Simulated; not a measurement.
## The interstitial Mg_i (void) in CaO (Fm-3m) at charge 0

Wanted: the geometry of Mg_i (void) at charge 0 in CaO (Fm-3m), and the states that it brings. We take a cell of 54 host atoms with 1 Mg put in.

Program: an electronic-structure code. Level of theory: plane-wave PAW DFT, r2SCAN; relaxation and single points of a defect supercell. Results are calculated unless marked as measured.

## 1. The structure

The cell holds 55 atoms: 27 Ca, 27 O and 1 Mg. Cell: a = 10.173 Å, b = 10.173 Å, c = 10.173 Å, α = 60.0°, β = 60.0°, γ = 60.0°. It derives from CaO (space group Fm-3m). Nearest the centre at fractional (0.083, 0.750, 0.750): Mg55 at 0.00 Å, O54 at 2.08 Å, Ca17 at 2.08 Å, Ca5 at 2.08 Å, O16 at 2.08 Å, O12 at 2.08 Å, Ca13 at 2.08 Å, Ca35 at 2.08 Å.

The host's dielectric constants go in as inputs: 3.85 for the electrons alone, 16.67 with the ions, computed on the host (DFPT, PBEsol, on the r2SCAN cell), and a cell off the functional's own equilibrium shifts the ionic part.

The cell's shortest repeat is 10.2 Å.

## 2. Relaxation, r2SCAN

Random displacements of about 0.05 Å break the site symmetry at the start, so that the relaxation can reach a distorted minimum if there is one. Forces are taken at one point at (¼, ¼, ¼).

File q0.relax/input.yaml:

```yaml
crystal:
  lattice:
    - [0.0, 7.19307716, 7.19307716]
    - [7.19307716, 0.0, 7.19307716]
    - [7.19307716, 7.19307716, 0.0]
  atoms:
    - { symbol: Ca, position: [0.0, 0.0, 0.0] }
    - { symbol: O, position: [0.16666667, 0.16666667, 0.16666667] }
    - { symbol: Ca, position: [0.0, 0.0, 0.33333333] }
    - { symbol: O, position: [0.16666667, 0.16666667, 0.5] }
    - { symbol: Ca, position: [0.0, 0.0, 0.66666667] }
    - { symbol: O, position: [0.16666667, 0.16666667, 0.83333333] }
    - { symbol: Ca, position: [0.0, 0.33333333, 0.0] }
    - { symbol: O, position: [0.16666667, 0.5, 0.16666667] }
    - { symbol: Ca, position: [0.0, 0.33333333, 0.33333333] }
    - { symbol: O, position: [0.16666667, 0.5, 0.5] }
    - { symbol: Ca, position: [0.0, 0.33333333, 0.66666667] }
    - { symbol: O, position: [0.16666667, 0.5, 0.83333333] }
    - { symbol: Ca, position: [0.0, 0.66666667, 0.0] }
    - { symbol: O, position: [0.16666667, 0.83333333, 0.16666667] }
    - { symbol: Ca, position: [0.0, 0.66666667, 0.33333333] }
    - { symbol: O, position: [0.16666667, 0.83333333, 0.5] }
    - { symbol: Ca, position: [0.0, 0.66666667, 0.66666667] }
    - { symbol: O, position: [0.16666667, 0.83333333, 0.83333333] }
    - { symbol: Ca, position: [0.33333333, 0.0, 0.0] }
    - { symbol: O, position: [0.5, 0.16666667, 0.16666667] }
    - { symbol: Ca, position: [0.33333333, 0.0, 0.33333333] }
    - { symbol: O, position: [0.5, 0.16666667, 0.5] }
    - { symbol: Ca, position: [0.33333333, 0.0, 0.66666667] }
    - { symbol: O, position: [0.5, 0.16666667, 0.83333333] }
    - { symbol: Ca, position: [0.33333333, 0.33333333, 0.0] }
    - { symbol: O, position: [0.5, 0.5, 0.16666667] }
    - { symbol: Ca, position: [0.33333333, 0.33333333, 0.33333333] }
    - { symbol: O, position: [0.5, 0.5, 0.5] }
    - { symbol: Ca, position: [0.33333333, 0.33333333, 0.66666667] }
    - { symbol: O, position: [0.5, 0.5, 0.83333333] }
    - { symbol: Ca, position: [0.33333333, 0.66666667, 0.0] }
    - { symbol: O, position: [0.5, 0.83333333, 0.16666667] }
    - { symbol: Ca, position: [0.33333333, 0.66666667, 0.33333333] }
    - { symbol: O, position: [0.5, 0.83333333, 0.5] }
    - { symbol: Ca, position: [0.33333333, 0.66666667, 0.66666667] }
    - { symbol: O, position: [0.5, 0.83333333, 0.83333333] }
    - { symbol: Ca, position: [0.66666667, 0.0, 0.0] }
    - { symbol: O, position: [0.83333333, 0.16666667, 0.16666667] }
    - { symbol: Ca, position: [0.66666667, 0.0, 0.33333333] }
    - { symbol: O, position: [0.83333333, 0.16666667, 0.5] }
    - { symbol: Ca, position: [0.66666667, 0.0, 0.66666667] }
    - { symbol: O, position: [0.83333333, 0.16666667, 0.83333333] }
    - { symbol: Ca, position: [0.66666667, 0.33333333, 0.0] }
    - { symbol: O, position: [0.83333333, 0.5, 0.16666667] }
    - { symbol: Ca, position: [0.66666667, 0.33333333, 0.33333333] }
    - { symbol: O, position: [0.83333333, 0.5, 0.5] }
    - { symbol: Ca, position: [0.66666667, 0.33333333, 0.66666667] }
    - { symbol: O, position: [0.83333333, 0.5, 0.83333333] }
    - { symbol: Ca, position: [0.66666667, 0.66666667, 0.0] }
    - { symbol: O, position: [0.83333333, 0.83333333, 0.16666667] }
    - { symbol: Ca, position: [0.66666667, 0.66666667, 0.33333333] }
    - { symbol: O, position: [0.83333333, 0.83333333, 0.5] }
    - { symbol: Ca, position: [0.66666667, 0.66666667, 0.66666667] }
    - { symbol: O, position: [0.83333333, 0.83333333, 0.83333333] }
    - { symbol: Mg, position: [0.083333, 0.75, 0.75] }
  host:
    repeats: [3, 3, 3]
    atoms:
      - { symbol: Ca, position: [0.0, 0.0, 0.0] }
      - { symbol: O, position: [0.5, 0.5, 0.5] }
basis:
  ecutwfc: 500
  xc_grid: 2
hamiltonian:
  xc: r2scan
  pseudopotentials: { kind: paw, paw: { folder: soft_1 } }
kpoints:
  mp_grid: { grid: [1, 1, 1], shift: [0.25, 0.25, 0.25] }
scf:
  occupations: { method: fixed }
  max_iter: 80
output:
  forces: true
  charged_corrections:
    epsilon: 3.85
    static_epsilon: 16.67
    defect_position: [0.083333, 0.75, 0.75]
relax:
  f_tol: 0.02
  max_steps: 80
  random_displacement: { amplitude: 0.05, seed: 9985 }
checkpoint:
  write: "../q0.relax.run"
  compress: false
  write_wavefunctions: true
  write_every: 100000
```

Launch:

```bash
> dft run input.yaml --threads 4 --pin off --max-ram 15073MiB --backend cpu --events-out ev --progress --plain --runs-dir out
```

Numbers of over 12 decimals in the logs are rounded to 6 here.

The program printed:

```text
[... repeated set-up lines and file paths are left out, and long positions are rounded to six places ...]
Engine: dft, aarch64-unknown-linux-gnu
Pseudopotentials: kind: paw
Pseudopotential: Ca, paw, valence charge 10, recommended cutoff 500 eV (meta_gga), soft_1/Ca.paw
Pseudopotential: O, paw, valence charge 6, recommended cutoff 500 eV (meta_gga), soft_1/O.paw
Pseudopotential: Mg, paw, valence charge 10, recommended cutoff 500 eV (meta_gga), soft_1/Mg.paw
Functional definition: r2SCAN
  parameter k0 = 0.174
  parameter k1 = 0.065
  parameter a1 = 4.9479
  exchange = r2scan_x(k0 = k0, k1 = k1, a1 = a1)
  correlation = r2scan_c
Crystal: 55 atoms, lattice volume = 744.345 Å³
Basis set: ecut = 500 eV, 18883 PW (Γ), exchange–correlation on 150×150×150 points (8 copies of the dense FFT grid, shifted against one another)
Bands: 276, of which v1, the nominal top of the filled ones, is band 221 counted from 1 (220 counted from 0)
Symmetry: 1 space group operations
k-points: 1
Non-local potential: Ca, projectors of the file, l = 0: 3, l = 1: 2, l = 2: 2
Non-local potential: O, projectors of the file, l = 0: 2, l = 1: 2, l = 2: 1
Non-local potential: Mg, projectors of the file, l = 0: 3, l = 1: 2, l = 2: 1
PAW form: soft (Blöchl's): semilocal exchange-correlation on the pseudo side does not see the compensation charge
PAW frozen core: Ca, regenerated for the run's functional (the file was generated under x = pbe(κ = 0.804, μ = 0.219515), c = pbe(β = 0.066725))
PAW frozen core: O, regenerated for the run's functional (the file was generated under x = pbe(κ = 0.804, μ = 0.219515), c = pbe(β = 0.066725))
PAW frozen core: Mg, regenerated for the run's functional (the file was generated under x = pbe(κ = 0.804, μ = 0.219515), c = pbe(β = 0.066725))
PAW one-centre angular grid: Ca, 302 points (default); XC on 160 Gauss nodes
PAW one-centre angular grid: O, 302 points (default); XC on 160 Gauss nodes
PAW one-centre angular grid: Mg, 302 points (default); XC on 224 Gauss nodes
Initial density: superposition of atomic densities (chi_scale 0.1, normalization cell, long waves kept (reshape's long-wave potential 0.19 eV rms))
Initial wavefunctions: pseudopotential atomic-orbital guess
Functional: x = r2scan, c = r2scan; τ floored in thin density (d = 2e-4 eV/Å³)
SCF iter   1: F=—  HF=-66558.860467 eV  |F-HF|=—  |Δ(HF+E_count)|=         —  Δρ=9.41e-2  dr2=6.30e1  dr2_τ=1.53e0  ethr=3.10e-3  ⟨swp⟩=8.0  Hψ=1419  notcnv=0  defer=52
preconditioner: auto → Resta (q_TF=auto, 2.501 Å⁻¹)  ε∞=3.2  [insulator: Δε(μ)=0.059 eV  Ē_g=18.038 eV  n_scr=180 (ndim 8)  ℏωp=26.5 eV  f_vac=0.000  ε∞_Penn≈3.2]
SCF iter   2: F=—  HF=-66551.846815 eV  |F-HF|=—  |Δ(HF+E_count)|=    7.01e0  Δρ=3.85e-2  dr2=1.19e1  dr2_τ=2.07e0  ethr=3.10e-3  ⟨swp⟩=4.0  Hψ=540  notcnv=0  defer=53
SCF iter   3: F=—  HF=-66551.352659 eV  |F-HF|=—  |Δ(HF+E_count)|=   4.94e-1  Δρ=1.84e-2  dr2=2.63e0  dr2_τ=1.55e-1  ethr=2.69e-3  ⟨swp⟩=2.0  Hψ=342  notcnv=0  defer=53
SCF iter   4: F=—  HF=-66552.397779 eV  |F-HF|=—  |Δ(HF+E_count)|=    1.05e0  Δρ=5.15e-3  dr2=1.77e-1  dr2_τ=1.77e-2  ethr=5.95e-4  ⟨swp⟩=2.0  Hψ=513  notcnv=0  defer=53
SCF iter   5: F=—  HF=-66552.425195 eV  |F-HF|=—  |Δ(HF+E_count)|=   2.74e-2  Δρ=2.82e-3  dr2=5.07e-2  dr2_τ=6.10e-3  ethr=4.00e-5  ⟨swp⟩=4.0  Hψ=453  notcnv=0  defer=53
SCF iter   6: F=—  HF=-66552.419689 eV  |F-HF|=—  |Δ(HF+E_count)|=   5.51e-3  Δρ=9.28e-4  dr2=6.78e-3  dr2_τ=5.16e-4  ethr=1.15e-5  ⟨swp⟩=3.0  Hψ=343  notcnv=0  defer=53
SCF iter   7: F=—  HF=-66552.421877 eV  |F-HF|=—  |Δ(HF+E_count)|=   2.19e-3  Δρ=6.40e-4  dr2=3.59e-3  dr2_τ=2.12e-4  ethr=1.53e-6  ⟨swp⟩=2.0  Hψ=379  notcnv=0  defer=53
SCF iter   8: F=—  HF=-66552.421968 eV  |F-HF|=—  |Δ(HF+E_count)|=   9.15e-5  Δρ=1.81e-4  dr2=2.17e-4  dr2_τ=2.49e-5  ethr=8.12e-7  ⟨swp⟩=2.0  Hψ=313  notcnv=0  defer=53
SCF iter   9: F=—  HF=-66552.422085 eV  |F-HF|=—  |Δ(HF+E_count)|=   1.16e-4  Δρ=6.45e-5  dr2=2.61e-5  dr2_τ=1.95e-6  ethr=4.92e-8  ⟨swp⟩=2.0  Hψ=447  notcnv=0  defer=53
SCF iter  10: F=-66552.422097 eV  HF=-66552.422099 eV  |F-HF|=1.65e-6  |Δ(HF+E_count)|=   1.43e-5  Δρ=2.43e-5  dr2=3.63e-6  dr2_τ=4.38e-7  ethr=2.26e-9  ⟨swp⟩=6.0  Hψ=941  notcnv=0
SCF 1 converged in 10 iterations: F = -66552.422097 eV  dr2 = 3.63e-6
  greatest PAW one-centre occupation: 1.000 electrons in one spin orbital (limit 2), on the Mg atom at site 54 (counted from 0), in its partial waves of l = 0
relax step   1: F+E_penalty+E_count = -66552.42209727 eV  Δ(F+E_penalty+E_count) = +0.000e0 eV  max|allowed force component| = 5.011e0 eV/Å  Δτ_max = 0.0000 Å  (10 SCF iters, dr2 threshold 1.00e-5 eV, accepted)
[... the SCF cycles and remarks between the steps are left out from here to the last step ...]
relax step   2: F+E_penalty+E_count = -66557.43817845 eV  Δ(F+E_penalty+E_count) = -5.016e0 eV  max|allowed force component| = 2.436e0 eV/Å  Δτ_max = 0.1950 Å  (6 SCF iters, dr2 threshold 1.00e-4 eV, accepted)
relax step   3: F+E_penalty+E_count = -66559.34787458 eV  Δ(F+E_penalty+E_count) = -1.910e0 eV  max|allowed force component| = 3.761e-1 eV/Å  Δτ_max = 0.1965 Å  (6 SCF iters, dr2 threshold 1.00e-4 eV, accepted)
relax step   4: F+E_penalty+E_count = -66559.09698714 eV  Δ(F+E_penalty+E_count) = +2.509e-1 eV  max|allowed force component| = 9.163e-1 eV/Å  Δτ_max = 0.1243 Å  (7 SCF iters, dr2 threshold 8.84e-6 eV, rejected (line search))
relax step   5: F+E_penalty+E_count = -66559.46126969 eV  Δ(F+E_penalty+E_count) = -1.134e-1 eV  max|allowed force component| = 1.734e-1 eV/Å  Δτ_max = 0.0554 Å  (9 SCF iters, accepted)
relax step   6: F+E_penalty+E_count = -66559.47974007 eV  Δ(F+E_penalty+E_count) = -1.847e-2 eV  max|allowed force component| = 7.698e-2 eV/Å  Δτ_max = 0.0186 Å  (6 SCF iters, dr2 threshold 1.88e-6 eV, accepted)
relax step   7: F+E_penalty+E_count = -66559.48254512 eV  Δ(F+E_penalty+E_count) = -2.805e-3 eV  max|allowed force component| = 4.651e-2 eV/Å  Δτ_max = 0.0065 Å  (5 SCF iters, dr2 threshold 1.17e-6 eV, accepted)
relax step   8: F+E_penalty+E_count = -66559.48134736 eV  Δ(F+E_penalty+E_count) = +1.198e-3 eV  max|allowed force component| = 6.965e-2 eV/Å  Δτ_max = 0.0125 Å  (6 SCF iters, dr2 threshold 4.26e-7 eV, rejected (line search))
SCF iter   1: F=—  HF=-66559.477867 eV  |F-HF|=—  |Δ(HF+E_count)|=         —  Δρ=5.26e-4  dr2=1.99e-3  dr2_τ=2.13e-2  ethr=4.26e-6  ⟨swp⟩=5.0  Hψ=649  notcnv=0  defer=53
SCF iter   2: F=—  HF=-66559.481953 eV  |F-HF|=—  |Δ(HF+E_count)|=   4.09e-3  Δρ=2.39e-4  dr2=3.77e-4  dr2_τ=4.36e-5  ethr=4.51e-7  ⟨swp⟩=2.0  Hψ=514  notcnv=0  defer=53
SCF iter   3: F=—  HF=-66559.481902 eV  |F-HF|=—  |Δ(HF+E_count)|=   5.06e-5  Δρ=1.07e-4  dr2=6.75e-5  dr2_τ=1.19e-5  ethr=8.52e-8  ⟨swp⟩=2.0  Hψ=420  notcnv=0  defer=53
SCF iter   4: F=—  HF=-66559.483328 eV  |F-HF|=—  |Δ(HF+E_count)|=   1.43e-3  Δρ=3.17e-5  dr2=4.89e-6  dr2_τ=8.76e-7  ethr=1.53e-8  ⟨swp⟩=2.0  Hψ=339  notcnv=0  defer=46
SCF iter   5: F=—  HF=-66559.483331 eV  |F-HF|=—  |Δ(HF+E_count)|=   2.41e-6  Δρ=6.58e-6  dr2=3.63e-7  dr2_τ=6.87e-8  ethr=1.11e-9  ⟨swp⟩=2.0  Hψ=451  notcnv=0  defer=46
SCF iter   6: F=-66559.483331 eV  HF=-66559.483331 eV  |F-HF|=7.80e-9  |Δ(HF+E_count)|=   2.89e-8  Δρ=2.96e-6  dr2=3.95e-8  dr2_τ=4.76e-9  ethr=2.26e-11  ⟨swp⟩=4.0  Hψ=912  notcnv=0
SCF 9 converged in 6 iterations: F = -66559.483331 eV  dr2 = 3.95e-8
relax step   9: F+E_penalty+E_count = -66559.48333090 eV  Δ(F+E_penalty+E_count) = -7.858e-4 eV  max|allowed force component| = 1.916e-2 eV/Å  Δτ_max = 0.0061 Å  (6 SCF iters, accepted)
NSCF: frozen V_eff on 1 k-points
the band table was solved once a step of the walk had ended and its energy, with any forces and stress, was formed, with the checks that follow a solve (1263 applications of the Hamiltonian). They found nothing against the state; [...]
iter 1 solved again at ethr=8.95e-12 eV; its pass at ethr=3.10e-3 eV (dr2=3.96e-8 eV) is discarded
SCF iter   1: F=—  HF=-66559.483331 eV  |F-HF|=—  |Δ(HF+E_count)|=         —  Δρ=2.96e-6  dr2=3.95e-8  dr2_τ=4.75e-9  ethr=8.95e-12  ⟨swp⟩=1.0  Hψ=768  notcnv=0
SCF iter   2: F=-66559.483331 eV  HF=-66559.483331 eV  |F-HF|=5.89e-9  |Δ(HF+E_count)|=   1.10e-8  Δρ=1.55e-6  dr2=1.10e-8  dr2_τ=1.63e-9  ethr=8.93e-12  ⟨swp⟩=3.0  Hψ=609  notcnv=0
SCF 10 converged in 2 iterations: F = -66559.483331 eV  dr2 = 1.10e-8
NSCF: frozen V_eff on 1 k-points
the band table was solved once a step of the walk had ended and its energy, with any forces and stress, was formed, with the checks that follow a solve (882 applications of the Hamiltonian). They found nothing against the state; [...]
SCF converged after 2 iterations
Free energy (F): -66559.483331 eV
Harris-Foulkes:  -66559.483331 eV  (|F-HF|=5.89e-9)
Internal energy: -66559.483331 eV  (E = F + TS)
E sigma→0 (E₀):  -66559.483331 eV
Fermi energy:    12.255472 eV
--- Per-component energies (eV) ---
  E_band       = -3272.753433
  E_kinetic    = 11624.118977
  E_local      = -25691.483371  (includes V_loc(G=0)·N_el)
  E_nonlocal   = 4012.365725
  E_hartree    = 8599.233912
  E_xc         = -5436.737771
  E_vxc        = -7741.815240  (∫ρ·V_xc dr)
  E_paw        = -28271.481623  (= ΣΔE_a)
  E_vpaw       = -3149.230091  (= ΣTr[D̂ρ^β])
  E_aug_tail   = 0.007124  (compensation charges beyond the density's cutoff)
  E_vtau       = 474.815548  (kinetic-family band-sum trace: ∫τ·v_τ [+ j·A + Jᵃ·Aᵃ] dr)
  E_ewald      = -31388.659717
  E_core_change = -6.846588  (= ΣΔE_core)
  E_smearing   = -0.000000  (= −TS)
  E_closure    = 0.000000  (closes the sum)
  Σ components = -66559.483331   (vs F -66559.483331, Δ=0.00e0)
--- Forces (eV/Å), atoms counted from 1 ---
  atom   1  Ca    -0.00321457     0.00140378    -0.00125289
  atom   2  O     -0.00005048    -0.00343808     0.00269542
  [... 2 atoms left out ...]
  atom   5  Ca     0.00417585    -0.01341627     0.00066923
  [... 6 atoms left out ...]
  atom  12  O      0.00228032     0.00443089     0.00134077
  atom  13  Ca    -0.00669142     0.00592069    -0.00798365
  [... 2 atoms left out ...]
  atom  16  O     -0.00213728    -0.00050066    -0.00105498
  atom  17  Ca     0.00408890     0.00695840     0.00707995
  atom  18  O      0.00015326     0.00550317     0.00001262
  [... 16 atoms left out ...]
  atom  35  Ca    -0.00683467     0.00055712    -0.00619595
  [... 12 atoms left out ...]
  atom  48  O     -0.00017514     0.00053060    -0.00526544
  [... 5 atoms left out ...]
  atom  54  O      0.00352216    -0.00386217     0.00461607
  atom  55  Mg     0.01877310     0.00702111     0.01792205
  max |Σ_I F_I| component: 3.79e-2 eV/Å
--- Band table (eV) ---
  k-point 0: bands = ["-68.4519", "-33.6024", "-33.5955", "-33.5947", [... 268 left out ...] "16.0208", "16.0340", "16.1123", "16.1333"]
--- Relaxed structure (9 steps of the walk, 7 accepted, 0 SCFs on fresh bases) ---
  F+E_penalty+E_count = -66559.48333090 eV   max|allowed force component| = 1.916e-2 eV/Å
  atoms:
    - { symbol: Ca, position: [-0.001642, 0.001834, -8.843894311661887e-5] }
    - { symbol: O, position: [0.166369, 0.166494, 0.166706] }
    [... 2 atoms left out ...]
    - { symbol: Ca, position: [-0.016699, 0.048006, 0.649576] }
    [... 6 atoms left out ...]
    - { symbol: O, position: [0.159212, 0.520218, 0.825423] }
    - { symbol: Ca, position: [-0.013521, 0.650041, 0.043477] }
    [... 2 atoms left out ...]
    - { symbol: O, position: [0.161271, 0.827750, 0.516502] }
    - { symbol: Ca, position: [-0.014042, 0.650305, 0.652417] }
    - { symbol: O, position: [0.160392, 0.828783, 0.826665] }
    [... 16 atoms left out ...]
    - { symbol: Ca, position: [0.377244, 0.649928, 0.652883] }
    [... 12 atoms left out ...]
    - { symbol: O, position: [0.830173, 0.498773, 0.833925] }
    [... 5 atoms left out ...]
    - { symbol: O, position: [0.850247, 0.827423, 0.827699] }
    - { symbol: Mg, position: [0.082034, 0.753514, 0.748260] }
```

Wall time 2.6 min (4 threads of Arm Neoverse V1, shared host); peak memory 1.9 GiB; 10 min of CPU time.

Relaxation path:

```
step  energy less that of the first step (eV)  largest force component (eV/Å)
   1                                   0.0000                          5.0113
   2                                  -5.0161                          2.4356
   3                                  -6.9258                          0.3761
   4                                  -6.6749                          0.9163
   5                                  -7.0392                          0.1734
   6                                  -7.0576                          0.0770
   7                                  -7.0604                          0.0465
   8                                  -7.0592                          0.0697
   9                                  -7.0612                          0.0192
```

Relaxation steps 4, 8 were tried and not accepted.

The atoms that moved most (Å, from the sites as typed, ahead of the random displacement, the mean shift of all atoms taken out):

```csv
atom,dx,dy,dz,length
Ca5,0.225,-0.237,0.225,0.397
Ca35,-0.217,0.223,0.196,0.367
Ca13,0.196,0.221,-0.217,0.366
Ca17,-0.218,-0.198,-0.218,0.366
O12,0.091,-0.105,0.092,0.167
O54,-0.080,0.087,0.079,0.143
O16,0.081,0.086,-0.079,0.142
O18,-0.078,-0.087,-0.078,0.140
```

The largest force component ends at 0.0192 eV/Å, within the tolerance of 0.02 eV/Å. The energy fell by 7.06 eV, counted from the randomly displaced start.

Neighbours of Mg55 at the end:

```
atom  distance (Å)
 O16         1.925
 O54         1.925
 O18         1.927
 O12         1.938
 Ca5         2.446
Ca17         2.452
Ca35         2.452
Ca13         2.452
```

[end of part 1 of 2]

[Logs are printed without paths, hosts, clocks, repeated set-up lines and the standing remarks that a program may print on its own settings, such as how far it seeks lower states.]

[Hosts, paths, dates, database ids (printed as entryN), source tags and the programs' standing remarks are cut or masked in the printed files.]

[A defect's name tells the site on which it was built; relaxed atoms can leave that site.]

[For some hosts the program warned that the k-mesh of the response run may be too coarse for force constants and the static dielectric constant; such warnings are not shown here.]
